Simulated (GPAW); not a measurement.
# A GW run on Sr2TaGaO6 (I4/m) in GPAW, with inputs changed

Aim: change inputs of a GW run on Sr2TaGaO6 (I4/m) and see what moves.

Program: GPAW 26.7.0. Level of theory: LDA and many-body steps on it, plane waves. Results are calculated unless marked as measured.

### Step 1. Starting point

It takes space group I4/m (No. 87, tetragonal). Conventional cell: a = 5.575 Å, b = 5.575 Å, c = 7.895 Å, α = 90.00°, β = 90.00°, γ = 90.00°. Nearest to Sr lie 12 O at 2.70 to 2.89 Å. Ta has 6 O at 1.97 to 1.98 Å nearest. Nearest to Ga lie 6 O at 1.97 to 1.98 Å. O has 1 Ga at 1.97 Å and 1 Ta at 1.97 Å and 4 Sr at 2.79 Å nearest. Nearest to O lie 1 Ga at 1.98 Å and 1 Ta at 1.98 Å and 4 Sr at 2.70 to 2.89 Å. Farther neighbours and most contacts between anions are not listed.

As a file:

```xyz
10
Lattice="-2.7877 2.7877 3.9474 2.7877 -2.7877 3.9474 2.7877 2.7877 -3.9474" Properties=species:S:1:pos:R:3 pbc="T T T"
Sr    0.0000    2.7877    1.9737
Sr    2.7877    0.0000    1.9737
Ta    0.0000    0.0000    3.9474
Ga    0.0000    0.0000    0.0000
O     0.0000    0.0000    1.9729
O     0.0000    0.0000    5.9220
O     1.4892    1.2974    0.0000
O     1.4903   -1.2985    3.9474
O     1.2985    1.4903    3.9474
O     1.2974    4.0862    0.0000
```

The cell and positions come from the Crystallography Open Database and are kept as given unless a step says otherwise. Spin-orbit coupling is left out unless a step names it.

### Step 2. Base

This step: GPAW 26.7.0; G0W0 on LDA, plane waves, PAW.

G0W0 replaces the xc potential by the self-energy, built once from these orbitals. Only a window of levels is corrected, while the sums run over the empty bands that the input names.

File run.py:

```python
import json
import numpy as np
from gpaw.mpi import world
from gpaw.response.g0w0 import G0W0

gw = G0W0('full.gpw',
    filename='gw',
    kpts=[0],
    bands=(34, 38),
    ecut=80,
    nbands=199,
    integrate_gamma='WS',
    mpa={'npoles': 4, 'wrange': [0, 40], 'varpi': 20.0, 'eta0': 0.01, 'eta_rest': 1.0, 'alpha': 1})
gw.calculate()
res = {mode: {k: v for k, v in r.items() if k != 'sigma_eskwn'}
       for mode, r in gw.all_results.items()}

if world.rank == 0:
    with open('result.json', 'w') as f:
        json.dump(res, f, default=lambda x: x.tolist())
```

The run is started by

```bash
$ mpirun -n 4 gpaw python run.py
```

Numbers of over 12 decimals in the logs are rounded to 6 here.

The log of the run:

```text
Using integrator: PointIntegrator
FrequencyGridDescriptor(from 0.000+0.010j to 40.000+20.000j eV, 8 points)
Nonperiodic BCs:  [False False False]
Using integrator: PointIntegrator
FrequencyGridDescriptor(from 0.000+0.010j to 40.000+20.000j eV, 8 points)
Nonperiodic BCs:  [False False False]
  ___  _ _ _
 |   || | | |
 | | || | | |
 |__ ||_____|
 |___|

BZ k-points: Symmetries present (total): 8

  [... matrices ...]
64 k-points: 4 x 4 x 4 Monkhorst-Pack grid + [1/8,1/8,1/8]
14 k-points in the irreducible part of the Brillouin zone
       k-points in crystal coordinates                weights
   0:     0.00000000    0.00000000    0.00000000          1/64
   1:     0.25000000   -0.25000000    0.00000000          4/64
   2:     0.25000000   -0.25000000    0.25000000          4/64
   3:     0.25000000    0.00000000    0.00000000          8/64
   4:     0.25000000    0.25000000   -0.25000000          2/64
   5:     0.25000000    0.25000000    0.25000000          2/64
   6:     0.50000000    0.00000000    0.25000000          8/64
   7:     0.50000000    0.00000000    0.50000000          4/64
   8:     0.50000000    0.25000000    0.00000000          8/64
   9:     0.50000000    0.25000000    0.25000000          8/64
          ...
  13:     0.50000000    0.50000000    0.50000000          1/64

Distributing spins, k-points and bands (1 x 1 x 4) over 4 processes
Number of blocks: 1

Quasi particle states:
k-points (IBZ indices): [0]
Band range: (34, 38)
  [... matrices ...]
Computational parameters:
Plane wave cut-off: 80 eV
Number of bands: 199
Coulomb cutoff: None
Broadening: 0.1 eV

fxc modes: GW
Kernel: RPA
Using multipole approximation:
  Number of poles: 4
  Energy range: Re(E[-1]) = 1.470 Hartree
  Imaginary range: Im(E[-1]) = 0.735 Hartree
  Imaginary shift: Im(E[1]) = 0.037 Hartree
  Imaginary Origin shift: Im(E[0])= 0.000 Hartree
Summing all q:

Calculating screened Coulomb potential
No Coulomb truncation
FrequencyGridDescriptor(from 0.000+0.010j to 40.000+20.000j eV, 8 points)
Removing empty qpoint cache files...

Calculating chi0 body with:
    Ground state adapter containing:
    Number of spins: 1
    Number of kpoints: 64
    Number of irreducible kpoints: 14
    Number of completely occupied states: 36
    Number of partially occupied states: 36
    Occupied states memory: 18.0 M / cpu

    Linear response parametrization:
    q_c: [0.0, 0.0, 0.0]
    Number of frequency points: 8
    Planewave cutoff: 80.0
    Number of bands: 199
    Number of planewaves: 181
    Broadening (eta): 1e-06
    comm.size: 4
    kncomm.size: 4
    blockcomm.size: 1

    Memory estimate of potentially large arrays:
        chi0_wGG: 3.999146 M / cpu
Integrating chi0 body.

Symmetries of q_c:
    Direct symmetries (Uq -> q): 8
    Indirect symmetries (TUq -> q): 0
In total 8 allowed symmetries.

  [... matrices ...]
14 groups of equivalent kpoints. 78.125% reduction.

Integral kind: response function
Integrating chi0 head and wings.

Symmetries of q_c:
    Direct symmetries (Uq -> q): 8
    Indirect symmetries (TUq -> q): 0
In total 8 allowed symmetries.

  [... matrices ...]
14 groups of equivalent kpoints. 78.125% reduction.

Integral kind: response function wings

Calculating chi0 body with:
    Ground state adapter containing:
    Number of spins: 1
    Number of kpoints: 64
    Number of irreducible kpoints: 14
    Number of completely occupied states: 36
    Number of partially occupied states: 36
    Occupied states memory: 18.0 M / cpu

    Linear response parametrization:
[... the further q-points ...]

Results:
f:      Occupation numbers
eps:     KS-eigenvalues [eV]
vxc:     KS vxc [eV]
exx:     Exact exchange [eV]
sigma:   Self-energies [eV]
dsigma:  Self-energy derivatives
Z:       Renormalization factors
qp:      QP-energies [eV]

k-point 0 (0): (0.000, 0.000, 0.000)                GW
band       f     eps     vxc     exx   sigma  dsigma       Z      qp
                                                                   GW
  34   1.000   6.176 -21.068 -26.049   4.719  -0.319   0.758   5.978
  35   1.000   6.176 -21.068 -26.049   4.719  -0.319   0.758   5.978
  36   0.000  10.116 -18.923 -13.086  -3.654  -0.242   0.805  11.875
  37   0.000  10.116 -18.923 -13.086  -3.654  -0.242   0.805  11.875
```

Elapsed: 8.9 min, on 4 MPI ranks of Intel Xeon 6975P-C (Granite Rapids), shared host; peak memory 3.1 GiB; 36 min of CPU time.

This step gave:

```
G0W0 gap on the points computed              : 5.897 eV
least direct G0W0 gap on the computed points : 5.897 eV
Z at the valence top                         : 0.7579
Z at the conduction bottom                   : 0.8052
starting gap on the mesh                     : 3.940 eV
k of the valence top                         : 0, 0, 0
k of the conduction bottom                   : 0, 0, 0
```

The gap on the mesh goes from 3.94 eV to 5.90 eV, a correction of +1.96 eV.

### Step 3. Number of poles

Changes to run.py since step 2:

```diff
@@ -12,3 +12,3 @@
     integrate_gamma='WS',
-    mpa={'npoles': 4, 'wrange': [0, 40], 'varpi': 20.0, 'eta0': 0.01, 'eta_rest': 1.0, 'alpha': 1})
+    mpa={'npoles': 3, 'wrange': [0, 60], 'varpi': 20.0, 'eta0': 0.01, 'eta_rest': 1.0, 'alpha': 1})
 gw.calculate()
```

The run is started by

```bash
$ mpirun -n 4 gpaw python run.py
```

The log of the run:

```text
Using integrator: PointIntegrator
FrequencyGridDescriptor(from 0.000+0.010j to 60.000+20.000j eV, 6 points)
Nonperiodic BCs:  [False False False]
Using integrator: PointIntegrator
FrequencyGridDescriptor(from 0.000+0.010j to 60.000+20.000j eV, 6 points)
Nonperiodic BCs:  [False False False]
  ___  _ _ _
 |   || | | |
 | | || | | |
 |__ ||_____|
 |___|

BZ k-points: Symmetries present (total): 8

  [... matrices ...]
64 k-points: 4 x 4 x 4 Monkhorst-Pack grid + [1/8,1/8,1/8]
14 k-points in the irreducible part of the Brillouin zone
       k-points in crystal coordinates                weights
   0:     0.00000000    0.00000000    0.00000000          1/64
   1:     0.25000000   -0.25000000    0.00000000          4/64
   2:     0.25000000   -0.25000000    0.25000000          4/64
[...]
9:     0.50000000    0.25000000    0.25000000          8/64
          ...
  13:     0.50000000    0.50000000    0.50000000          1/64

Distributing spins, k-points and bands (1 x 1 x 4) over 4 processes
Number of blocks: 1

Quasi particle states:
k-points (IBZ indices): [0]
Band range: (34, 38)
  [... matrices ...]
Computational parameters:
Plane wave cut-off: 80 eV
Number of bands: 199
Coulomb cutoff: None
Broadening: 0.1 eV

fxc modes: GW
Kernel: RPA
Using multipole approximation:
  Number of poles: 3
  Energy range: Re(E[-1]) = 2.205 Hartree
  Imaginary range: Im(E[-1]) = 0.735 Hartree
  Imaginary shift: Im(E[1]) = 0.037 Hartree
  Imaginary Origin shift: Im(E[0])= 0.000 Hartree
Summing all q:

Calculating screened Coulomb potential
No Coulomb truncation
FrequencyGridDescriptor(from 0.000+0.010j to 60.000+20.000j eV, 6 points)
Removing empty qpoint cache files...

Calculating chi0 body with:
    Ground state adapter containing:
    Number of spins: 1
    Number of kpoints: 64
    Number of irreducible kpoints: 14
    Number of completely occupied states: 36
    Number of partially occupied states: 36
    Occupied states memory: 18.0 M / cpu

    Linear response parametrization:
    q_c: [0.0, 0.0, 0.0]
    Number of frequency points: 6
    Planewave cutoff: 80.0
    Number of bands: 199
    Number of planewaves: 181
    Broadening (eta): 1e-06
    comm.size: 4
    kncomm.size: 4
    blockcomm.size: 1

    Memory estimate of potentially large arrays:
        chi0_wGG: 2.999359 M / cpu
Integrating chi0 body.

Symmetries of q_c:
    Direct symmetries (Uq -> q): 8
    Indirect symmetries (TUq -> q): 0
In total 8 allowed symmetries.

  [... matrices ...]
14 groups of equivalent kpoints. 78.125% reduction.

Integral kind: response function
Integrating chi0 head and wings.

Symmetries of q_c:
    Direct symmetries (Uq -> q): 8
    Indirect symmetries (TUq -> q): 0
In total 8 allowed symmetries.

  [... matrices ...]
14 groups of equivalent kpoints. 78.125% reduction.

Integral kind: response function wings

Calculating chi0 body with:
    Ground state adapter containing:
    Number of spins: 1
    Number of kpoints: 64
    Number of irreducible kpoints: 14
    Number of completely occupied states: 36
    Number of partially occupied states: 36
    Occupied states memory: 18.0 M / cpu

    Linear response parametrization:
[... the further q-points ...]

Results:
f:      Occupation numbers
eps:     KS-eigenvalues [eV]
vxc:     KS vxc [eV]
exx:     Exact exchange [eV]
sigma:   Self-energies [eV]
dsigma:  Self-energy derivatives
Z:       Renormalization factors
qp:      QP-energies [eV]

k-point 0 (0): (0.000, 0.000, 0.000)                GW
band       f     eps     vxc     exx   sigma  dsigma       Z      qp
                                                                   GW
  34   1.000   6.176 -21.068 -26.049   4.718  -0.307   0.765   5.975
  35   1.000   6.176 -21.068 -26.049   4.718  -0.307   0.765   5.975
  36   0.000  10.116 -18.923 -13.086  -3.635  -0.231   0.812  11.906
  37   0.000  10.116 -18.923 -13.086  -3.635  -0.231   0.812  11.906
```

Elapsed: 8.2 min, on 4 MPI ranks; peak memory 3.1 GiB; 33 min of CPU time.

Numbers from this step:

```yaml
g0w0_gap_on_the_points_computed: 5.931 eV
least_direct_g0w0_gap_on_the_computed_points: 5.931 eV
z_at_the_valence_top: 0.7654
z_at_the_conduction_bottom: 0.8124
starting_gap_on_the_mesh: 3.940 eV
k_of_the_valence_top: 0, 0, 0
k_of_the_conduction_bottom: 0, 0, 0
```

Against G0W0 in GPAW (4×4×4 mesh, 199 bands, screening to 80 eV, multipole), the gap moves by +0.034 eV.

### Step 4. The runs together

Times are wall times on 4 MPI ranks of Intel Xeon 6975P-C (Granite Rapids), shared host, good to a factor of about two.

| run | mesh | bands | screening cutoff (eV) | DFT gap (eV) | gap on the mesh (eV) | direct (eV) | time |
| --- | --- | --- | --- | --- | --- | --- | --- |
| base | 4×4×4 | 199 | 80 | 3.940 | 5.897 | 5.897 | 8.9 min |
| number of poles | 4×4×4 | 199 | 80 | 3.940 | 5.931 | 5.931 | 8.2 min |

### Step 5. What came out

```json
{
 "base": "5.897 eV",
 "number of poles": "5.931 eV",
 "known limits": "not at the basis limit; no spin-orbit coupling"
}
```

In words: Number of poles: +0.034 eV against base. Bands and cutoff are finite, so the gap is not at the basis limit. The miss can reach some tenths of an eV and take either sign; the mesh is an error of its own. These stock PAW sets were not made for GW; the filled d or f shell of Ga and Ta lies in the frozen core, which bears on start and correction. In the G0W0 runs levels were corrected at 1 k point alone, so a gap called «on the mesh» is the least over those, and an edge elsewhere would be missed. The many-body steps are scalar-relativistic: spin-orbit coupling is not in them.

[Paths, hosts, dates, memory and timing lines, banners, echoed tables and standing remarks are left out of the program output.]

[Logs are printed without paths, hosts, clocks, repeated set-up lines and the standing remarks that a program may print on its own settings, such as how far it seeks lower states.]

[Runs of the session that timed out or met a known fault of the program may be left out.]

[Hosts, paths, dates, database ids (printed as entryN), source tags and the programs' standing remarks are cut or masked in the printed files.]
